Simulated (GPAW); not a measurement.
**GaP (P6_3mc): changed settings of a GW run in GPAW**

A base run on GaP (P6_3mc), then changed inputs.

Main program and level: GPAW 26.7.0; LDA and many-body steps on it, plane waves.

## Step 1: The structure

The structure is hexagonal, space group P6_3mc (No. 186). Conventional cell: a = 3.842 Å, b = 3.842 Å, c = 6.333 Å, α = 90.00°, β = 90.00°, γ = 120.00°. Nearest to Ga lie 4 P at 2.36 to 2.37 Å. P has 4 Ga at 2.36 to 2.37 Å nearest. Farther neighbours are not listed.

Structure file:

```xyz
4
Lattice="3.8417 0.0000 0.0000 -1.9209 3.3270 0.0000 0.0000 0.0000 6.3329" Properties=species:S:1:pos:R:3 pbc="T T T"
Ga    1.9209    1.1090    3.1668
Ga    0.0000    2.2180    0.0003
P     1.9209    1.1090    5.5346
P     0.0000    2.2180    2.3682
```

The cell and positions are those that the Materials Project relaxed with its own functionals (PBE, PBE+U or r2SCAN), kept fixed. This is not the form that GaP usually takes at ambient conditions.

## Step 2: Base

This step: GPAW 26.7.0; G0W0 on LDA, plane waves, PAW.

G0W0 replaces the xc potential by the self-energy, built once from these orbitals. Only a window of levels is corrected, while the sums run over the empty bands that the input names.

File run.py:

```python
import json
import numpy as np
from gpaw.mpi import world
from gpaw.response.g0w0 import G0W0

gw = G0W0('full.gpw',
    filename='gw',
    kpts=[0],
    bands=(6, 10),
    ecut=60,
    nbands=85,
    integrate_gamma='WS',
    ppa=True)
gw.calculate()
res = {mode: {k: v for k, v in r.items() if k != 'sigma_eskwn'}
       for mode, r in gw.all_results.items()}

if world.rank == 0:
    with open('result.json', 'w') as f:
        json.dump(res, f, default=lambda x: x.tolist())
```

Started as:

```
$ mpirun -n 4 gpaw python run.py
```

Numbers of over 12 decimals in the logs are rounded to 6 here.

The log of the run:

```text
Using integrator: PointIntegrator
FrequencyGridDescriptor(from 0.000+0.000j to 0.000+27.211j eV, 2 points)
Nonperiodic BCs:  [False False False]
Using integrator: PointIntegrator
FrequencyGridDescriptor(from 0.000+0.000j to 0.000+27.211j eV, 2 points)
Nonperiodic BCs:  [False False False]
  ___  _ _ _
 |   || | | |
 | | || | | |
 |__ ||_____|
 |___|

BZ k-points: Symmetries present (total): 6

  [... matrices ...]
18 k-points: 3 x 3 x 2 Monkhorst-Pack grid + [0.000000,0.000000,1/4]
6 k-points in the irreducible part of the Brillouin zone
       k-points in crystal coordinates                weights
   0:     0.00000000    0.00000000    0.00000000          1/18
   1:     0.00000000    0.00000000    0.50000000          1/18
   2:     0.33333333    0.00000000    0.00000000          6/18
   3:     0.33333333    0.00000000    0.50000000          6/18
   4:     0.33333333    0.33333333    0.00000000          2/18
   5:     0.33333333    0.33333333    0.50000000          2/18

Distributing spins, k-points and bands (1 x 1 x 4) over 4 processes
Number of blocks: 1

Quasi particle states:
k-points (IBZ indices): [0]
Band range: (6, 10)
  [... matrices ...]
Computational parameters:
Plane wave cut-off: 60 eV
Number of bands: 85
Coulomb cutoff: None
Broadening: 0.1 eV

fxc modes: GW
Kernel: RPA
Using Godby-Needs plasmon-pole approximation:
  Fitting energy: i*E0, E0 = 1.000 Hartree
Summing all q:

Calculating screened Coulomb potential
No Coulomb truncation
FrequencyGridDescriptor(from 0.000+0.000j to 0.000+27.211j eV, 2 points)
Removing empty qpoint cache files...

Calculating chi0 body with:
    Ground state adapter containing:
    Number of spins: 1
    Number of kpoints: 18
    Number of irreducible kpoints: 6
    Number of completely occupied states: 8
    Number of partially occupied states: 8
    Occupied states memory: 1.5625 M / cpu

    Linear response parametrization:
    q_c: [0.0, 0.0, 0.0]
    Number of frequency points: 2
    Planewave cutoff: 60.0
    Number of bands: 85
    Number of planewaves: 97
    Broadening (eta): 1e-06
    comm.size: 4
    kncomm.size: 4
    blockcomm.size: 1

    Memory estimate of potentially large arrays:
        chi0_wGG: 0.287140 M / cpu
Integrating chi0 body.

Symmetries of q_c:
    Direct symmetries (Uq -> q): 6
    Indirect symmetries (TUq -> q): 6
In total 12 allowed symmetries.

  [... matrices ...]
6 groups of equivalent kpoints. 66.666667% reduction.

Integral kind: response function
Integrating chi0 head and wings.

Symmetries of q_c:
    Direct symmetries (Uq -> q): 6
    Indirect symmetries (TUq -> q): 6
In total 12 allowed symmetries.

  [... matrices ...]
6 groups of equivalent kpoints. 66.666667% reduction.

Integral kind: response function wings

Calculating chi0 body with:
    Ground state adapter containing:
    Number of spins: 1
    Number of kpoints: 18
    Number of irreducible kpoints: 6
    Number of completely occupied states: 8
    Number of partially occupied states: 8
    Occupied states memory: 1.5625 M / cpu

    Linear response parametrization:
[... the further q-points ...]

Results:
f:      Occupation numbers
eps:     KS-eigenvalues [eV]
vxc:     KS vxc [eV]
exx:     Exact exchange [eV]
sigma:   Self-energies [eV]
dsigma:  Self-energy derivatives
Z:       Renormalization factors
qp:      QP-energies [eV]

k-point 0 (0): (0.000, 0.000, 0.000)                GW
band       f     eps     vxc     exx   sigma  dsigma       Z      qp
                                                                   GW
   6   1.000   4.820 -15.120 -16.871   1.738  -0.284   0.779   4.810
   7   1.000   4.820 -15.120 -16.871   1.738  -0.284   0.779   4.810
   8   0.000   6.064 -13.734  -8.858  -3.641  -0.262   0.793   7.043
   9   0.000   6.516 -15.837 -10.762  -3.565  -0.267   0.789   7.707
```

Wall time 5.5 s (4 MPI ranks of Arm Neoverse V2, shared host); peak memory 0.86 GiB.

Numbers from this step:

```
G0W0 gap on the points computed              : 2.233 eV
least direct G0W0 gap on the computed points : 2.233 eV
Z at the valence top                         : 0.7788
Z at the conduction bottom                   : 0.7927
starting gap on the mesh                     : 1.244 eV
k of the valence top                         : 0, 0, 0
k of the conduction bottom                   : 0, 0, 0
```

The gap on the mesh goes from 1.24 eV to 2.23 eV, a correction of +0.99 eV.

## Step 3: Low response cutoff

Edit run.py of step 2 so:

```diff
@@ -9,4 +9,4 @@
     bands=(6, 10),
-    ecut=60,
-    nbands=85,
+    ecut=30,
+    nbands=131,
     integrate_gamma='WS',
```

Started as:

```
$ mpirun -n 4 gpaw python run.py
```

The log of the run:

```text
Using integrator: PointIntegrator
FrequencyGridDescriptor(from 0.000+0.000j to 0.000+27.211j eV, 2 points)
Nonperiodic BCs:  [False False False]
Using integrator: PointIntegrator
FrequencyGridDescriptor(from 0.000+0.000j to 0.000+27.211j eV, 2 points)
Nonperiodic BCs:  [False False False]
  ___  _ _ _
 |   || | | |
 | | || | | |
 |__ ||_____|
 |___|

BZ k-points: Symmetries present (total): 6

  [... matrices ...]
18 k-points: 3 x 3 x 2 Monkhorst-Pack grid + [0.000000,0.000000,1/4]
6 k-points in the irreducible part of the Brillouin zone
       k-points in crystal coordinates                weights
   0:     0.00000000    0.00000000    0.00000000          1/18
   1:     0.00000000    0.00000000    0.50000000          1/18
   2:     0.33333333    0.00000000    0.00000000          6/18
   3:     0.33333333    0.00000000    0.50000000          6/18
   4:     0.33333333    0.33333333    0.00000000          2/18
   5:     0.33333333    0.33333333    0.50000000          2/18

Distributing spins, k-points and bands (1 x 1 x 4) over 4 processes
Number of blocks: 1

Quasi particle states:
k-points (IBZ indices): [0]
Band range: (6, 10)
  [... matrices ...]
Computational parameters:
Plane wave cut-off: 30 eV
Number of bands: 131
Coulomb cutoff: None
Broadening: 0.1 eV

fxc modes: GW
Kernel: RPA
Using Godby-Needs plasmon-pole approximation:
  Fitting energy: i*E0, E0 = 1.000 Hartree
Summing all q:

Calculating screened Coulomb potential
No Coulomb truncation
FrequencyGridDescriptor(from 0.000+0.000j to 0.000+27.211j eV, 2 points)
Removing empty qpoint cache files...

Calculating chi0 body with:
    Ground state adapter containing:
    Number of spins: 1
    Number of kpoints: 18
    Number of irreducible kpoints: 6
    Number of completely occupied states: 8
    Number of partially occupied states: 8
    Occupied states memory: 1.5625 M / cpu

    Linear response parametrization:
    q_c: [0.0, 0.0, 0.0]
    Number of frequency points: 2
    Planewave cutoff: 30.0
    Number of bands: 131
    Number of planewaves: 35
    Broadening (eta): 1e-06
    comm.size: 4
    kncomm.size: 4
    blockcomm.size: 1

    Memory estimate of potentially large arrays:
        chi0_wGG: 0.037384 M / cpu
Integrating chi0 body.

Symmetries of q_c:
    Direct symmetries (Uq -> q): 6
    Indirect symmetries (TUq -> q): 6
In total 12 allowed symmetries.

  [... matrices ...]
6 groups of equivalent kpoints. 66.666667% reduction.

Integral kind: response function
Integrating chi0 head and wings.

Symmetries of q_c:
    Direct symmetries (Uq -> q): 6
    Indirect symmetries (TUq -> q): 6
In total 12 allowed symmetries.

  [... matrices ...]
6 groups of equivalent kpoints. 66.666667% reduction.

Integral kind: response function wings

Calculating chi0 body with:
    Ground state adapter containing:
    Number of spins: 1
    Number of kpoints: 18
    Number of irreducible kpoints: 6
    Number of completely occupied states: 8
    Number of partially occupied states: 8
    Occupied states memory: 1.5625 M / cpu

    Linear response parametrization:
[... the further q-points ...]

Results:
f:      Occupation numbers
eps:     KS-eigenvalues [eV]
vxc:     KS vxc [eV]
exx:     Exact exchange [eV]
sigma:   Self-energies [eV]
dsigma:  Self-energy derivatives
Z:       Renormalization factors
qp:      QP-energies [eV]

k-point 0 (0): (0.000, 0.000, 0.000)                GW
band       f     eps     vxc     exx   sigma  dsigma       Z      qp
                                                                   GW
   6   1.000   4.820 -15.120 -16.871   1.981  -0.270   0.787   5.001
   7   1.000   4.820 -15.120 -16.871   1.981  -0.270   0.787   5.001
   8   0.000   6.064 -13.734  -8.858  -3.666  -0.254   0.798   7.030
   9   0.000   6.516 -15.837 -10.762  -3.584  -0.255   0.797   7.703
```

Elapsed: 6.2 s, on 4 MPI ranks; peak memory 1.1 GiB.

This step gave:

```yaml
g0w0_gap_on_the_points_computed: 2.029 eV
least_direct_g0w0_gap_on_the_computed_points: 2.029 eV
z_at_the_valence_top: 0.7873
z_at_the_conduction_bottom: 0.7976
starting_gap_on_the_mesh: 1.244 eV
k_of_the_valence_top: 0, 0, 0
k_of_the_conduction_bottom: 0, 0, 0
```

## Step 4: Bands and relbands together

Edit run.py of step 3 so:

```diff
@@ -9,6 +9,7 @@
     bands=(6, 10),
-    ecut=30,
+    ecut=80,
     nbands=131,
     integrate_gamma='WS',
-    ppa=True)
+    ppa=True,
+    relbands=(-1, 1))
 gw.calculate()
```

Started as:

```
$ mpirun -n 4 gpaw python run.py
```

The log of the run:

```text
Using integrator: PointIntegrator
FrequencyGridDescriptor(from 0.000+0.000j to 0.000+27.211j eV, 2 points)
Nonperiodic BCs:  [False False False]
Using integrator: PointIntegrator
FrequencyGridDescriptor(from 0.000+0.000j to 0.000+27.211j eV, 2 points)
Nonperiodic BCs:  [False False False]

--- the script ended with ---
ValueError: Use bands or relbands!
```

Wall time 12 s (4 MPI ranks); peak memory 0.55 GiB.

The run stopped with an error after 12 s.

The program's words: ValueError: Use bands or relbands!

The fault put into this input: bands and relbands together.

## Step 5: Side by side

Times are wall times on 4 MPI ranks of Arm Neoverse V2, shared host, good to a factor of about two.

```
                run   mesh  bands  screening cutoff (eV)  DFT gap (eV)  gap on the mesh (eV)  direct (eV)   time
               base  3×3×2     85                     60         1.244                 2.233        2.233  5.5 s
low response cutoff  3×3×2    131                     30         1.244                 2.029        2.029  6.2 s
```

## Step 6: Summary of results

```yaml
base: 2.233 eV
low_response_cutoff: 2.029 eV
known_limits: not at the basis limit; no spin-orbit coupling; coarse k mesh
```

What this shows: Low response cutoff: −0.204 eV against base (keys changed: ecut_chi and nbands; the shift is their joint effect). Bands and cutoff are finite, so the gap is not at the basis limit. The miss can reach some tenths of an eV and take either sign; the mesh is an error of its own. These stock PAW sets were not made for GW; the filled d or f shell of Ga lies in the frozen core, which bears on start and correction. In the G0W0 runs levels were corrected at 1 k point alone, so a gap called «on the mesh» is the least over those, and an edge elsewhere would be missed. The 3×3×2 mesh is coarse for this cell, which bears on the long-range parts of exchange and screening. The many-body steps are scalar-relativistic: spin-orbit coupling is not in them.

[Paths, hosts, dates, memory and timing lines, banners, echoed tables and standing remarks are left out of the program output.]

[Logs are printed without paths, hosts, clocks, repeated set-up lines and the standing remarks that a program may print on its own settings, such as how far it seeks lower states.]

[Runs of the session that timed out or met a known fault of the program may be left out.]

[Hosts, paths, dates, database ids (printed as entryN), source tags and the programs' standing remarks are cut or masked in the printed files.]
